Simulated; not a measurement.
# CsSn2Br5 (I4/mcm): spin-orbit coupling beyond the local functionals

How far does spin-orbit coupling move the gap of CsSn2Br5 (I4/mcm)?

Main program and level: unnamed code; density functionals with and without spin-orbit coupling, plane waves, PAW.

**Experimental background.**

- Gap 3.2 eV: optical gap from absorption edge; UV-vis absorption spectroscopy; film (“Versatile vapor phase deposition approach to cesium tin bromide materials CsSnBr3, CsSn2Br5 and Cs2SnBr6”, 2020, pmc:9055831).

Report form: the programs' logs are mostly left out.

## (1) The starting structure

Symmetry: I4/mcm, No. 140, tetragonal system. The conventional cell has a = 8.483 Å, b = 8.483 Å, c = 15.280 Å, α = 90.00°, β = 90.00°, γ = 90.00°. Nearest to Cs lie 10 Br at 3.69 to 3.82 Å. Nearest to Sn lie 4 Br at 2.74 to 3.11 Å. Nearest to Br lie 4 Sn at 3.11 Å and 2 Cs at 3.82 Å. Br has 3 Sn at 2.74 to 3.50 Å and 2 Cs at 3.69 Å nearest. Farther neighbours and most contacts between anions are not listed.

As a file:

```cif
data_structure
_symmetry_space_group_name_H-M 'P 1'
_symmetry_Int_Tables_number 1
_cell_length_a 9.7134
_cell_length_b 9.7134
_cell_length_c 9.7134
_cell_angle_alpha 128.217
_cell_angle_beta 128.217
_cell_angle_gamma 76.273
_cell_volume 549.78
loop_
_atom_site_label
_atom_site_type_symbol
_atom_site_fract_x
_atom_site_fract_y
_atom_site_fract_z
_atom_site_occupancy
Cs1 Cs 0.75000 0.75000 0.00000 1
Cs2 Cs 0.25000 0.25000 0.00000 1
Sn3 Sn 0.81910 0.31910 0.13820 1
Sn4 Sn 0.31910 0.18090 0.50000 1
Sn5 Sn 0.18090 0.68090 0.86180 1
Sn6 Sn 0.68090 0.81910 0.50000 1
Br7 Br 0.50000 0.50000 0.00000 1
Br8 Br 0.00000 0.00000 0.00000 1
Br9 Br 0.78860 0.28860 0.82040 1
Br10 Br 0.28860 0.46820 0.50000 1
Br11 Br 0.46820 0.96820 0.17960 1
Br12 Br 0.96820 0.78860 0.50000 1
Br13 Br 0.71140 0.53180 0.50000 1
Br14 Br 0.21140 0.71140 0.17960 1
Br15 Br 0.03180 0.21140 0.50000 1
Br16 Br 0.53180 0.03180 0.82040 1
```

The cell and positions come from the Crystallography Open Database and are kept as given unless a step says otherwise. Spin-orbit coupling is left out unless a step names it. The default PAW set here is soft_2. Its files were made with PBE.

## (2) HSE06, 2×2×2 mesh

This step: DFT, HSE06, plane waves, PAW.

input.yaml

```yaml
crystal:
  lattice:
    - [-4.2415, 4.2415, 7.64]
    - [4.2415, -4.2415, 7.64]
    - [4.2415, 4.2415, -7.64]
  atoms:
    - { symbol: Cs, position: [0.75, 0.75, 0.0] }
    - { symbol: Cs, position: [0.25, 0.25, 0.0] }
    - { symbol: Sn, position: [0.8191, 0.3191, 0.1382] }
    - { symbol: Sn, position: [0.3191, 0.1809, 0.5] }
    - { symbol: Sn, position: [0.1809, 0.6809, 0.8618] }
    - { symbol: Sn, position: [0.6809, 0.8191, 0.5] }
    - { symbol: Br, position: [0.5, 0.5, 0.0] }
    - { symbol: Br, position: [0.0, 0.0, 0.0] }
    - { symbol: Br, position: [0.7886, 0.2886, 0.8204] }
    - { symbol: Br, position: [0.2886, 0.4682, 0.5] }
    - { symbol: Br, position: [0.4682, 0.9682, 0.1796] }
    - { symbol: Br, position: [0.9682, 0.7886, 0.5] }
    - { symbol: Br, position: [0.7114, 0.5318, 0.5] }
    - { symbol: Br, position: [0.2114, 0.7114, 0.1796] }
    - { symbol: Br, position: [0.0318, 0.2114, 0.5] }
    - { symbol: Br, position: [0.5318, 0.0318, 0.8204] }
kpoints:
  mp_grid: { grid: [2, 2, 2] }
  band_path:
    path:
      - [0.0, 0.0, 0.0]
      - [0.0, 0.0, 0.5]
      - [0.25, 0.25, 0.25]
      - [0.0, 0.5, 0.0]
      - [0.5, 0.5, -0.5]
      - [0.32705348, 0.67294652, -0.32705348]
      - [-0.32705348, 0.32705348, 0.32705348]
      - [-0.15410695, 0.15410695, 0.5]
      - [0.5, 0.5, -0.22328556]
      - [0.5, 0.5, -0.465410695]
    npoints: 1
hamiltonian:
  xc: hse06
scf:
  occupations: { method: fixed }
  n_extra_bands: 9
output:
  eigenvalues: true
```

The run is started by

```sh
> dft run input.yaml --threads 3 --pin off --max-ram 92160MiB --backend cuda --events-out ev --progress --plain --runs-dir out --devices 1 --max-vram 13GiB
```

The job ended after 51 s (1 × NVIDIA H100 80GB HBM3 (shared by 6 runs) with 3 threads of AMD EPYC 7R13 (Zen 3), shared host; peak memory 1.7 GiB; 99 s of CPU time).

Numbers from this step:

* gap: 3.106 eV
* valence top at: k = (0.500, 0.500, -0.223)
* conduction bottom at: M
* least direct gap: 3.325 eV
* exact-exchange fraction: 0.25

The gap is indirect, with the least direct gap 0.22 eV higher.

## (3) HSE06+SOC, 2×2×2 mesh

Spin-orbit coupling can split or shift the edges; a non-collinear run measures by how much.

This step: DFT, HSE06 with spin-orbit coupling, plane waves, PAW.

input.yaml: that of step 2 with these lines changed.

```diff
@@ -41,4 +41,11 @@
   occupations: { method: fixed }
-  n_extra_bands: 9
+  n_extra_bands: 18
+magnetization:
+  noncollinear: true
+  spin_orbit: true
 output:
   eigenvalues: true
+  write_density: true
+  write_potential: true
+  elf: true
+  volumetric_format: npy
```

Run time: 4.8 min. Hardware: 1 × NVIDIA H100 80GB HBM3 (shared by 6 runs) with 3 threads; peak memory 3.6 GiB; 9.7 min of CPU time.

Numbers from this step:

```
gap                     : 3.038 eV
valence top at          : k = (0.500, 0.500, -0.223)
conduction bottom at    : M
least direct gap        : 3.215 eV
exact-exchange fraction : 0.25
```

The gap stands −0.07 eV against HSE06.

## (4) Together

Times are wall times on 1 × NVIDIA H100 80GB HBM3 (shared by 6 runs) with 3 threads of AMD EPYC 7R13 (Zen 3), shared host, good to a factor of about two.

```
level  gap (eV)  with coupling (eV)  change (eV)  time  with coupling
HSE06      3.11                3.04        −0.07  51 s        4.8 min
```

## (5) Results

```
HSE06     : 3.11 eV
HSE06+SOC : 3.04 eV
```

Spin-orbit coupling changes the gap by −0.07 eV and the least direct gap by −0.11 eV. Against experiment, by HSE06+SOC: the gap of 3.04 eV lies −0.16 eV from the measured 3.2 eV (optical, 2020). An exciton line or allowed optical edge lies below the quasiparticle gap by the binding energy; a forbidden edge can push the onset above it. The lattice is static and excitons are left out.

[Paths, hosts, dates, memory and timing lines, banners, echoed tables and standing remarks are left out of the program output.]

[Logs are printed without paths, hosts, clocks, repeated set-up lines and the standing remarks that a program may print on its own settings, such as how far it seeks lower states.]

[Runs of the session that timed out or met a known fault of the program may be left out.]

[Cells called generated may have been cut or substituted from an entry of the Crystallography Open Database or the Materials Project.]

[Hosts, paths, dates, database ids (printed as entryN), source tags and the programs' standing remarks are cut or masked in the printed files.]
